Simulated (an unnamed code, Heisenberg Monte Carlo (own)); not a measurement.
# Two sublattices by hand: the ordering temperature of TiCr2Se4

Given the couplings of TiCr2Se4, at what temperature do the two kinds of site order in mean field, and which carries the larger order?

Calculated with the unnamed code; PBEsol with U = 3.5 eV on Cr d and U = 3 eV on Ti d; plane-wave spin-polarised DFT, collinear, default PAW files, exchange couplings from one run's states.

In doubt: couplings from runs with rigid moments are approximate, which bears on exchange couplings and what follows from them.

## (1) The starting structure

Symmetry: C2/m, No. 12, monoclinic system. Conventional cell: a = 13.478 Å, b = 3.643 Å, c = 6.523 Å, α = 90.00°, β = 118.34°, γ = 90.00°. Nearest to Ti lie 6 Se at 2.58 to 2.63 Å. Nearest to Cr lie 6 Se at 2.51 to 2.64 Å. Se has 3 Cr at 2.51 to 2.55 Å and 1 Ti at 2.58 Å nearest. Se has 3 Cr at 2.62 to 2.64 Å and 2 Ti at 2.63 Å nearest. Farther neighbours and most contacts between anions are not listed.

## (2) The couplings

Input file input.yaml:

```yaml
crystal:
  lattice:
    - [6.738974, -1.821507, 0.0]
    - [6.738974, 1.821507, 0.0]
    - [-3.096401, 0.0, 5.74115]
  atoms:
    - { symbol: Ti, position: [0.0, 0.0, 0.0], spin: 1.2 }
    - { symbol: Cr, position: [0.261044, 0.261044, 0.27881], spin: 3.4 }
    - { symbol: Cr, position: [0.738956, 0.738956, 0.72119], spin: 3.4 }
    - { symbol: Se, position: [0.124169, 0.124169, 0.446899] }
    - { symbol: Se, position: [0.875831, 0.875831, 0.553101] }
    - { symbol: Se, position: [0.365864, 0.365864, 0.027268] }
    - { symbol: Se, position: [0.634136, 0.634136, 0.972732] }
magnetization:
  spin_polarized: true
kpoints:
  mp_grid: { grid: [8, 8, 6] }
  band_path:
    path:
      - [0.0, 0.0, 0.0]
      - [-0.273577656, 0.273577656, 0.0]
      - [-0.726422344, -0.273577656, 0.0]
      - [-0.5, -0.5, 0.0]
      - [0.0, 0.0, 0.0]
      - [-0.5, -0.5, 0.5]
      - [-0.7495481737, -0.2504518263, 0.5]
    npoints: 11
hamiltonian:
  xc: pbesol
  hubbard:
    sites:
      - { species: Cr, l: d, u_eff: 3.5, starting_ns: occupation_matrices }
      - { species: Ti, l: d, u_eff: 3.0, starting_ns: occupation_matrices }
    projectors: ortho-atomic
scf:
  occupations: { method: fermi_dirac, width: 0.05 }
  lower_state_search: "off"
output:
  write_bands: true
  eigenstates:
    nscf_kmesh: { grid: [10, 10, 6] }
    top_band: c78
    exchange_couplings: { magnetic: [{ species: Ti }, { species: Cr }] }
checkpoint:
  read: ground.run
```

Started as:

```sh
> dft run input.yaml --threads 4 --pin off --max-ram 8192MiB --backend cpu --events-out ev --progress --plain --runs-dir out
```

Numbers of over 12 decimals in the logs are rounded to 6 here.

Log:

```text
[...]
k-point 1 ↑: bands = [... 48 lower, 8.0176, 8.4012, 8.4781, 9.4123, 9.6518, 9.9470, 10.2212, 10.5126, ... 12 higher]
  k-point 2 ↑: bands = [... 48 lower, 8.1156, 8.4587, 8.7550, 8.8643, 9.2695, 9.3984, 9.9955, 10.6012, ... 12 higher]
  k-point 113 ↓: bands = [... 48 lower, 11.8581, 12.9769, 13.1557, 13.1922, 13.7964, 13.9701, 14.0831, 14.2846, ... 12 higher]
Occupation matrices written to <dir>
[key lines of the parts left out:]
SCF converged after 17 iterations
Magnetization: 8.0000 μB (56.0000 up, 48.0000 down)
Free energy (F): -30867.804273 eV
Fermi energy:    10.626462 eV
```

Elapsed: 4.8 min, on 4 threads of Arm Neoverse V1, shared host; peak memory 4.4 GiB.

No rotation is typed; constrained moments failed or did not fit here, and the run fell back to rigid ones.

This run about the ferromagnetic state, at rigid moments, gave the couplings below, with E = −Σ J_ij e_i·e_j over ordered pairs of unit vectors. The magnetic atoms fall into two kinds: Ti(A) (Ti1) and Cr(B) (Cr2 and Cr3). For one atom of each kind the table lists the shells whose term z × |J| reaches 5 % of the larger total from either end (a cut chosen so that the result stays within 4 % of the full sum); s is +1 for parallel and −1 for opposed moments in this state.

| from | to | distance (Å) | z | s | J (meV) | z s J (meV) |
| --- | --- | --- | --- | --- | --- | --- |
| Ti(A) | Ti(A) | 3.64 | 2 | +1 | 2.89 | 5.78 |
| Ti(A) | Cr(B) | 3.10 | 2 | +1 | 17.9 | 35.8 |
| Ti(A) | Cr(B) | 4.63 | 4 | +1 | 7.23 | 28.9 |
| Ti(A) | Cr(B) | 4.75 | 4 | +1 | 4.02 | 16.1 |
| Ti(A) | Cr(B) | 4.78 | 4 | +1 | 5.12 | 20.5 |
| Cr(B) | Ti(A) | 3.10 | 1 | +1 | 17.9 | 17.9 |
| Cr(B) | Ti(A) | 4.63 | 2 | +1 | 7.23 | 14.5 |
| Cr(B) | Ti(A) | 4.75 | 2 | +1 | 4.02 | 8.04 |
| Cr(B) | Ti(A) | 4.78 | 2 | +1 | 5.12 | 10.2 |
| Cr(B) | Cr(B) | 3.54 | 2 | +1 | 7.53 | 15.1 |
| Cr(B) | Cr(B) | 3.64 | 2 | +1 | 3.41 | 6.82 |
| Cr(B) | Cr(B) | 3.95 | 2 | +1 | 4.36 | 8.72 |

## (3) The molecular fields

Let m_A and m_B be the thermal means along each atom's own direction. Each pair counts twice, so an atom of kind a feels h_a = 2 Σ_b M_ab m_b, with M_ab the sum of z s J from a to the atoms of kind b. For classical unit spins m_a ≈ h_a/(3 k_BT) near the transition, so order sets in where k_BT = (2/3) λ, with λ the largest eigenvalue of M.

| M (meV) | to Ti(A) | to Cr(B) |
| --- | --- | --- |
| from Ti(A) | 5.78 | 101.3 |
| from Cr(B) | 50.64 | 30.6 |

λ = (M_AA + M_BB)/2 + √[((M_AA − M_BB)/2)² + M_AB M_BA] = 18.19 + √[(-12.41)² + 5129] = 90.9 meV, so T = 2 × 90.87 / (3 × 0.08617) = 703 K. The program, with all shells, gives 731 K.

## (4) Results

```
largest eigenvalue of M               : 90.9 meV
mean-field temperature by hand        : 703 K
mean-field temperature of the program : 731 K
```

The 2 × 2 matrix gives a mean-field temperature of 703 K, 3.8 % from the program's value. The eigenvector has m_B/m_A = 0.84: just below the transition Ti(A) carries the larger order. With fluctuations the other estimates are 541 K by Tyablikov, 537 K by Monte Carlo (own code), smoothed heat-capacity peak and 594 K by its susceptibility peak.

Caveats: On simple test lattices, Monte Carlo cells of this size put the heat-capacity peak about 5 % under the transition. Couplings at another state differ pair by pair by 29 % of their summed size (both at rigid moments), so a Heisenberg model is only rough here. This exercise is set only for crystals whose listed pairs give the program's mean-field value within 4 %, so that agreement is no test of the method. Temperatures are for classical spins of fixed length. Couplings at rigid moments can miss size and sign. The cell is a computed entry of a database, at its computed volume; whether it is the phase that this substance takes at low temperature was not checked, so the results belong to this structure alone. The program's own search for lower states was off in the run that this rests on. This state has no gap, for one spin at least. Whether the real crystal is a metal was not checked: correlation or a distortion that this level or cell lacks can open a gap in such compounds, and a U can create order in a metal.

[Logs and program files are shortened in this print: banners, set-up blocks, solver, clock and traceback lines can be left out without a mark of their own.]

[Logs are printed without paths, hosts, clocks, repeated set-up lines and the standing remarks that a program may print on its own settings, such as how far it seeks lower states.]

[Hosts, paths, dates, database ids (printed as entryN), source tags and the programs' standing remarks are cut or masked in the printed files.]

[Where a cell is said to come from a database of computed structures, the database is the Materials Project.]
